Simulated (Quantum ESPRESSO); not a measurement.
# Angle-resolved view of bilayer H-MoS2, part 7 of 7

Wanted: the bands by layer, the work function or ionisation potential, and valence spectra of bilayer H-MoS2.

What experiments report for this system:
- Spin–orbit splitting, valence band splitting at K from A-B exciton separation: 0.15 eV (photoluminescence; CVD monolayers stacked into twisted bilayers on SiO2/Si; difference of A and B exciton PL peaks, not a direct band splitting; includes exciton binding differences). “Precise control of the interlayer twist angle in large scale MoS2 homostructures”, 2020, pmc:7195481.
- Band energy, splitting of the two upper valence bands at Gamma (interlayer coupling of S pz): 720 meV (static ARPES, 80 eV photons; epitaxial bilayer on Ag(111); 70 K; Bilayer supported on metallic Ag(111), not freestanding). “Momentum-resolved linear dichroism in bilayer MoS2”, 2019, arxiv:1910.01848.
- Band energy, lower valence subband at Gamma, binding energy against Fermi level (approximate): 1.9 eV (ARPES; MBE-grown, nominal 1.4 ML, bilayer growth on graphene/Ir(111); 20 K; Mixed-thickness sample (1.4 ML total coverage); relative to the substrate-dependent Fermi level). “Narrow photoluminescence peak of epitaxial MoS2 on graphene/Ir(111)”, 2018, arxiv:1809.01886.

Quantum ESPRESSO 7.5; DFT, PBEsol, plane waves, ultrasoft GBRV pseudopotentials, scalar-relativistic (the session's first sound run).

So far, gap on the k-mesh (eV): step 3 (relaxing the atoms) 0.912; step 7 (with spin–orbit coupling: self-consistent run) 0.907.

### 9. With spin–orbit coupling

Level of this step: DFT, PBEsol, plane waves, norm-conserving PseudoDojo pseudopotentials, with spin-orbit coupling (Quantum ESPRESSO).

The bands are solved at chosen points on the fixed potential.

Contents of bands.in:

```
&control
  calculation = 'bands'
  prefix = 'pes'
  outdir = './tmp'
  pseudo_dir = './pp'
  verbosity = 'high'
/
&system
  ibrav = 0
  nat = 6
  ntyp = 2
  ecutwfc = 80.0
  ecutrho = 320.0
  occupations = 'smearing'
  nbnd = 68
  smearing = 'fd'
  degauss = 0.00147
  noncolin = .true.
  lspinorb = .true.
/
&electrons
  conv_thr = 3.6e-08
  mixing_beta = 0.3
  electron_maxstep = 120
  mixing_mode = 'local-TF'
  diago_full_acc = .true.
/
ATOMIC_SPECIES
S 32.0600 S.upf
Mo 95.9500 Mo.upf
CELL_PARAMETERS angstrom
 3.168999940 0.000000000 0.000000000
 -1.584499970 2.744433170 0.000000000
 0.000000000 0.000000000 24.292295430
ATOMIC_POSITIONS crystal
S 0.333333330 0.666666670 0.684242160
Mo 0.666666670 0.333333330 0.620724500
S 0.333333330 0.666666670 0.557213620
S 0.666666670 0.333333330 0.442786380
Mo 0.333333330 0.666666670 0.379275500
S 0.666666670 0.333333330 0.315757840
K_POINTS crystal
61
 0.33333333 0.33333333 0.00000000 1
 0.31666667 0.31666667 0.00000000 1
 0.30000000 0.30000000 0.00000000 1
 0.28333333 0.28333333 0.00000000 1
 0.26666667 0.26666667 0.00000000 1
 0.25000000 0.25000000 0.00000000 1
 ! [... 53 more points ...]
 0.34166667 0.31666667 0.00000000 1
 0.33333333 0.33333333 0.00000000 1
```

Command:

```
$ OMP_NUM_THREADS=1 mpirun -n 4 pw.x -nk 4 -in bands.in > bands.out
```

Output:

```text
[banner, memory and clock lines left out]
Program PWSCF v.7.5 starts

          URL

     Atomic positions and unit cell read from directory:
     ./tmp/pes.save/

     Message from routine setup:
     using ibrav=0 with symmetry is DISCOURAGED, use correct ibrav instead

     G-vector sticks info

     bravais-lattice index     =            0
     lattice parameter (alat)  =       5.9885  a.u.
     unit-cell volume          =    1425.7391 (a.u.)^3
     number of atoms/cell      =            6
     number of atomic types    =            2
     number of electrons       =        52.00
     number of Kohn-Sham states=           68
     kinetic-energy cutoff     =      80.0000  Ry
     charge density cutoff     =     320.0000  Ry
     Exchange-correlation= PBESOL
                           (   1   4  10   8   0   0   0)
     Non magnetic calculation with spin-orbit

     celldm(1)=   5.988542  celldm(2)=   0.000000  celldm(3)=   0.000000
     celldm(4)=   0.000000  celldm(5)=   0.000000  celldm(6)=   0.000000

     crystal axes: (cart. coord. in units of alat)
               a(1) = (   1.000000   0.000000   0.000000 )
               a(2) = (  -0.500000   0.866025   0.000000 )
               a(3) = (   0.000000   0.000000   7.665603 )

     reciprocal axes: (cart. coord. in units 2 pi/alat)
               b(1) = (  1.000000  0.577351 -0.000000 )
               b(2) = (  0.000000  1.154701  0.000000 )
               b(3) = (  0.000000 -0.000000  0.130453 )

     PseudoPot. # 1 for S  read from file:
     ./pp/S.upf
     Pseudo is Norm-conserving + core correction, Zval =  6.0
     Generated using ONCVPSP code by D. R. Hamann
     Using radial grid of 1146 points, 10 beta functions with:
                l(1) =   0
                l(2) =   0
                l(3) =   1
                l(4) =   1
                l(5) =   1
                l(6) =   1
                l(7) =   2
                l(8) =   2
                l(9) =   2
               l(10) =   2

     PseudoPot. # 2 for Mo read from file:
     ./pp/Mo.upf
     Pseudo is Norm-conserving + core correction, Zval = 14.0
     Generated using ONCVPSP code by D. R. Hamann
     Using radial grid of 1640 points, 10 beta functions with:
                l(1) =   0
                l(2) =   0
                l(3) =   1
                l(4) =   1
                l(5) =   1
                l(6) =   1
                l(7) =   2
                l(8) =   2
                l(9) =   2
               l(10) =   2

     atomic species   valence    mass     pseudopotential
     S                 6.00    32.06000     S ( 1.00)
     Mo               14.00    95.95000     Mo( 1.00)

     12 Sym. Ops., with inversion, found

                                    s                        frac. trans.

      isym =  1     identity

 cryst.   s( 1) = (     1          0          0      )
                  (     0          1          0      )
                  (     0          0          1      )

 cart.    s( 1) = (  1.0000000  0.0000000  0.0000000 )
                  (  0.0000000  1.0000000  0.0000000 )
                  (  0.0000000  0.0000000  1.0000000 )

      isym =  2     180 deg rotation - cart. axis [1,0,0]

 cryst.   s( 2) = (     1          0          0      )
                  (    -1         -1          0      )
                  (     0          0         -1      )

 cart.    s( 2) = (  1.0000000  0.0000000  0.0000000 )
                  (  0.0000000 -1.0000000  0.0000000 )
                  (  0.0000000  0.0000000 -1.0000000 )

      isym =  3     120 deg rotation - cryst. axis [0,0,1]

 cryst.   s( 3) = (     0          1          0      )
                  (    -1         -1          0      )
                  (     0          0          1      )

 cart.    s( 3) = ( -0.5000000 -0.8660258  0.0000000 )
                  (  0.8660250 -0.5000000  0.0000000 )
                  (  0.0000000  0.0000000  1.0000000 )

      isym =  4     120 deg rotation - cryst. axis [0,0,-1]

 cryst.   s( 4) = (    -1         -1          0      )
                  (     1          0          0      )
                  (     0          0          1      )

 cart.    s( 4) = ( -0.5000000  0.8660258  0.0000000 )
                  ( -0.8660250 -0.5000000  0.0000000 )
                  (  0.0000000  0.0000000  1.0000000 )

      isym =  5     180 deg rotation - cryst. axis [0,1,0]

 cryst.   s( 5) = (    -1         -1          0      )
[...]
cart.    s( 5) = ( -0.5000000 -0.8660258  0.0000000 )
[...]
isym =  6     180 deg rotation - cryst. axis [1,1,0]

 cryst.   s( 6) = (     0          1          0      )
[...]
cart.    s( 6) = ( -0.5000000  0.8660258  0.0000000 )
[...]
isym =  7     inversion

 cryst.   s( 7) = (    -1          0          0      )
[...]
cart.    s( 7) = ( -1.0000000  0.0000000  0.0000000 )
[...]
isym =  8     inv. 180 deg rotation - cart. axis [1,0,0]

 cryst.   s( 8) = (    -1          0          0      )
[...]
cart.    s( 8) = ( -1.0000000  0.0000000  0.0000000 )
[...]
isym =  9     inv. 120 deg rotation - cryst. axis [0,0,1]

 cryst.   s( 9) = (     0         -1          0      )
[...]
cart.    s( 9) = (  0.5000000  0.8660258  0.0000000 )
[...]
isym = 10     inv. 120 deg rotation - cryst. axis [0,0,-1]

 cryst.   s(10) = (     1          1          0      )
[...]
cart.    s(10) = (  0.5000000 -0.8660258  0.0000000 )
[...]
isym = 11     inv. 180 deg rotation - cryst. axis [0,1,0]

 cryst.   s(11) = (     1          1          0      )
                  (     0         -1          0      )
                  (     0          0          1      )

 cart.    s(11) = (  0.5000000  0.8660258  0.0000000 )
                  (  0.8660250 -0.5000000  0.0000000 )
                  (  0.0000000  0.0000000  1.0000000 )

      isym = 12     inv. 180 deg rotation - cryst. axis [1,1,0]

 cryst.   s(12) = (     0         -1          0      )
                  (    -1          0          0      )
                  (     0          0          1      )

 cart.    s(12) = (  0.5000000 -0.8660258  0.0000000 )
                  ( -0.8660250 -0.5000000  0.0000000 )
                  (  0.0000000  0.0000000  1.0000000 )

   Cartesian axes

     site n.     atom                  positions (alat units)
         1        S      tau(   1) = (  -0.0000000   0.5773500   5.2451288  )
         2        Mo     tau(   2) = (   0.5000000   0.2886750   4.7582276  )
         3        S      tau(   3) = (  -0.0000000   0.5773500   4.2713784  )
[...]
k(    9) = (   0.2000000   0.3464103   0.0000000), wk =   0.0163934
        k(   10) = (   0.1833333   0.3175428   0.0000000), wk =   0.0163934
        k(   11) = (   0.1666667   0.2886753   0.0000000), wk =   0.0163934
        k(   12) = (   0.1500000   0.2598077   0.0000000), wk =   0.0163934
        k(   13) = (   0.1333333   0.2309402   0.0000000), wk =   0.0163934
        k(   14) = (   0.1166667   0.2020727   0.0000000), wk =   0.0163934
        k(   15) = (   0.1000000   0.1732052   0.0000000), wk =   0.0163934
        k(   16) = (   0.0833333   0.1443376   0.0000000), wk =   0.0163934
[...]
cryst. coord.
[...]
k(   54) = (   0.3916667   0.2166667   0.0000000), wk =   0.0163934
        k(   55) = (   0.3833333   0.2333333   0.0000000), wk =   0.0163934
        k(   56) = (   0.3750000   0.2500000   0.0000000), wk =   0.0163934
        k(   57) = (   0.3666667   0.2666667   0.0000000), wk =   0.0163934
        k(   58) = (   0.3583333   0.2833333   0.0000000), wk =   0.0163934
        k(   59) = (   0.3500000   0.3000000   0.0000000), wk =   0.0163934
        k(   60) = (   0.3416667   0.3166667   0.0000000), wk =   0.0163934
        k(   61) = (   0.3333333   0.3333333   0.0000000), wk =   0.0163934

     Dense  grid:   137625 G-vectors     FFT dimensions: (  36,  36, 270)

     Dynamical RAM for                 wfc:      35.75 MB

     Dynamical RAM for     wfc (w. buffer):      35.75 MB

     Dynamical RAM for           str. fact:       4.20 MB

     Dynamical RAM for           local pot:       0.00 MB

     Dynamical RAM for          nlocal pot:      53.63 MB

     Dynamical RAM for                qrad:       7.52 MB

     Dynamical RAM for          rho,v,vnew:      57.24 MB

     Dynamical RAM for           G-vectors:       8.92 MB

     Dynamical RAM for          h,s,v(r/c):       0.85 MB

     Dynamical RAM for          <psi|beta>:       0.42 MB

     Dynamical RAM for                 psi:      71.50 MB

     Dynamical RAM for                hpsi:      71.50 MB

     Dynamical RAM for      wfcinit/wfcrot:      53.73 MB

     The potential is recalculated from file :
     ./tmp/pes.save/charge-density

     Starting wfcs are   72 randomized atomic wfcs

     Band Structure Calculation
     Davidson diagonalization with overlap

     Computing kpt #:     1  of    16 on this pool

     Computing kpt #:     2  of    16 on this pool

     Computing kpt #:     3  of    16 on this pool

     Computing kpt #:     4  of    16 on this pool

     Computing kpt #:     5  of    16 on this pool

     Computing kpt #:     6  of    16 on this pool

     Computing kpt #:     7  of    16 on this pool

     Computing kpt #:     8  of    16 on this pool

     Computing kpt #:     9  of    16 on this pool

     Computing kpt #:    10  of    16 on this pool

     Computing kpt #:    11  of    16 on this pool

     Computing kpt #:    12  of    16 on this pool

     Computing kpt #:    13  of    16 on this pool

     Computing kpt #:    14  of    16 on this pool

     Computing kpt #:    15  of    16 on this pool

     Computing kpt #:    16  of    16 on this pool

     ethr =  6.92E-11,  avg # of iterations = 30.3

     End of band structure calculation

          k = 0.3333 0.5774 0.0000 ( 17178 PWs)   bands (ev):

   -58.4220 -58.4220 -58.4220 -58.4220 -34.3838 -34.3838 -34.3573 -34.3573
   -31.9730 -31.9730 -31.9185 -31.9185 -31.8514 -31.8514 -31.8342 -31.8342
    -9.7928  -9.7928  -9.7298  -9.7298  -9.6672  -9.6672  -9.6575  -9.6575
    -3.4028  -3.4028  -3.2590  -3.2590  -2.5493  -2.5493  -2.5144  -2.5144
    -2.0621  -2.0621  -1.8436  -1.8436  -1.4675  -1.4675  -1.4434  -1.4434
    -0.7058  -0.7058  -0.6656  -0.6656   0.2066   0.2066   0.2348   0.2348
     2.0957   2.0957   2.2909   2.2909   3.8961   3.8961   3.8989   3.8989
     4.9491   4.9491   5.6809   5.6809   5.8131   5.8131   5.9413   5.9413
     7.1690   7.1690   7.2511   7.2511

          k = 0.3167 0.5485 0.0000 ( 17156 PWs)   bands (ev):

   -58.4221 -58.4221 -58.4221 -58.4221 -34.3832 -34.3832 -34.3570 -34.3570
   -31.9725 -31.9725 -31.9196 -31.9196 -31.8491 -31.8491 -31.8331 -31.8331
    -9.8070  -9.8070  -9.7379  -9.7379  -9.6732  -9.6732  -9.6614  -9.6614
    -3.3832  -3.3832  -3.2407  -3.2407  -2.6488  -2.6488  -2.5721  -2.5721
    -1.9400  -1.9400  -1.8194  -1.8194  -1.4709  -1.4709  -1.3843  -1.3843
    -0.7754  -0.7754  -0.6147  -0.6147   0.1590   0.1590   0.3157   0.3157
     2.0656   2.0656   2.2573   2.2573   3.9314   3.9314   3.9440   3.9440
     4.9616   4.9616   5.6724   5.6724   5.7811   5.7811   5.9164   5.9164
     7.1269   7.1269   7.2634   7.2634

          k = 0.3000 0.5196 0.0000 ( 17200 PWs)   bands (ev):

[...]
7.0403   7.0403   7.2705   7.2705

          k = 0.2833 0.4907 0.0000 ( 17182 PWs)   bands (ev):

[...]
6.9379   6.9379   7.2617   7.2617

          k = 0.2667 0.4619 0.0000 ( 17206 PWs)   bands (ev):

[...]
6.8376   6.8376   7.2396   7.2396

          k = 0.2500 0.4330 0.0000 ( 17209 PWs)   bands (ev):

[...]
6.7532   6.7532   7.2071   7.2071

          k = 0.2333 0.4041 0.0000 ( 17191 PWs)   bands (ev):

[...]
6.6892   6.6892   7.1629   7.1629

          k = 0.2167 0.3753 0.0000 ( 17241 PWs)   bands (ev):

[...]
6.6382   6.6382   7.1005   7.1005

          k = 0.2000 0.3464 0.0000 ( 17253 PWs)   bands (ev):

[...]
6.5849   6.5849   7.0110   7.0110

          k = 0.1833 0.3175 0.0000 ( 17265 PWs)   bands (ev):

[...]
6.5134   6.5134   6.8878   6.8878

          k = 0.1667 0.2887 0.0000 ( 17257 PWs)   bands (ev):

[...]
6.4128   6.4128   6.7289   6.7289

          k = 0.1500 0.2598 0.0000 ( 17281 PWs)   bands (ev):

[...]
6.2798   6.2798   6.5379   6.5379

          k = 0.1333 0.2309 0.0000 ( 17277 PWs)   bands (ev):

[...]
6.1183   6.1183   6.3223   6.3223

          k = 0.1167 0.2021 0.0000 ( 17257 PWs)   bands (ev):

[...]
5.9367   5.9367   6.0931   6.0931

          k = 0.1000 0.1732 0.0000 ( 17297 PWs)   bands (ev):

[...]
5.7464   5.7464   5.8626   5.8626

          k = 0.0833 0.1443 0.0000 ( 17313 PWs)   bands (ev):

[...]
5.5600   5.5600   5.6443   5.6443

[...]
6.6019   6.6019   6.6597   6.6597

          k = 0.4500 0.3753 0.0000 ( 17180 PWs)   bands (ev):

[...]
6.5382   6.5382   6.7143   6.7143

          k = 0.4417 0.3897 0.0000 ( 17190 PWs)   bands (ev):

[...]
6.4889   6.4889   6.7792   6.7792

          k = 0.4333 0.4041 0.0000 ( 17180 PWs)   bands (ev):

[...]
6.4797   6.4797   6.8483   6.8483

          k = 0.4250 0.4186 0.0000 ( 17176 PWs)   bands (ev):

[...]
6.5155   6.5155   6.9187   6.9187

          k = 0.4167 0.4330 0.0000 ( 17182 PWs)   bands (ev):

[...]
6.5783   6.5783   6.9877   6.9877

          k = 0.4083 0.4474 0.0000 ( 17166 PWs)   bands (ev):

[...]
6.6532   6.6532   7.0531   7.0531

          k = 0.4000 0.4619 0.0000 ( 17162 PWs)   bands (ev):

[...]
-2.0247  -2.0247  -1.6199  -1.6199  -1.0566  -1.0566  -0.8970  -0.8970
    -0.5446  -0.5446  -0.4047  -0.4047   0.1908   0.1908   0.5466   0.5466
     1.8541   1.8541   2.0395   2.0395   4.2570   4.2570   4.3165   4.3165
     5.2242   5.2242   5.4331   5.4331   5.5665   5.5665   5.9303   5.9303
     6.7325   6.7325   7.1123   7.1123

          k = 0.3917 0.4763 0.0000 ( 17162 PWs)   bands (ev):

   -58.4235 -58.4235 -58.4235 -58.4235 -34.3784 -34.3784 -34.3557 -34.3557
   -31.9726 -31.9726 -31.9347 -31.9347 -31.8249 -31.8249 -31.8191 -31.8191
    -9.8989  -9.8989  -9.8072  -9.8072  -9.7258  -9.7258  -9.6957  -9.6957
    -3.2465  -3.2465  -3.1003  -3.1003  -3.0809  -3.0809  -2.9573  -2.9573
[... further rows ...]
```

Run time: 4 min. Hardware: 4 MPI ranks of AMD EPYC 9R45, shared host.

This step gave:

```
gap on the path              : 0.9071 eV
least direct gap on the path : 1.605 eV
valence top on path          : -5.00e-4 eV
```

The electronic bands at the labelled points (eV, zero at the valence-band maximum; v1 is the highest filled band, c1 the lowest empty one):

```
  point     v4     v3     v2     v1    c1    c2    c3    c4
      K  -0.89  -0.89  -0.70  -0.70  0.91  0.91  0.91  0.91
halfway  -1.59  -1.59  -1.51  -1.51  0.99  0.99  1.45  1.45
      Γ  -0.88  -0.88   0.00   0.00  1.99  1.99  2.02  2.02
halfway  -1.52  -1.52  -1.42  -1.42  1.34  1.34  1.57  1.57
      M  -1.46  -1.46  -1.35  -1.35  1.50  1.50  1.54  1.54
halfway  -1.20  -1.20  -1.01  -1.01  1.37  1.37  1.45  1.45
      K  -0.89  -0.89  -0.70  -0.70  0.91  0.91  0.91  0.91
```

The path shows an indirect gap of 0.91 eV (valence top at Γ, conduction bottom at K). The least direct gap is 1.61 eV.

### 10. Outcome

* ionisation potential: 5.26 eV
* electron affinity (Kohn–Sham): 4.34 eV

What this shows: The valence top of bilayer H-MoS2 lies 5.26 eV below the vacuum and the lowest empty level 4.34 eV without spin–orbit coupling (5.24 and 4.34 eV with it). The gap on the path is indirect, from Γ to K; with spin–orbit coupling it is indirect, from Γ to K, 0.91 eV. No difference from the measured values is worked out, since they weren't matched one to one with these outputs. The in-plane lattice is the parent's, not this functional's own, and band edges are sensitive to such strain. The affinity uses the Kohn–Sham gap, which is too small, so the true affinity is lower and the true ionisation potential usually higher.

[Logs are printed without paths, hosts, clocks, repeated set-up lines and the standing remarks that a program may print on its own settings, such as how far it seeks lower states.]

[Hosts, paths, dates, database ids (printed as entryN), source tags and the programs' standing remarks are cut or masked in the printed files.]

[Maps of the electrostatic potential energy from the unnamed code leave out the sawtooth potential of an applied field or a dipole correction, so their vacuum need not be flat; work functions include it.]
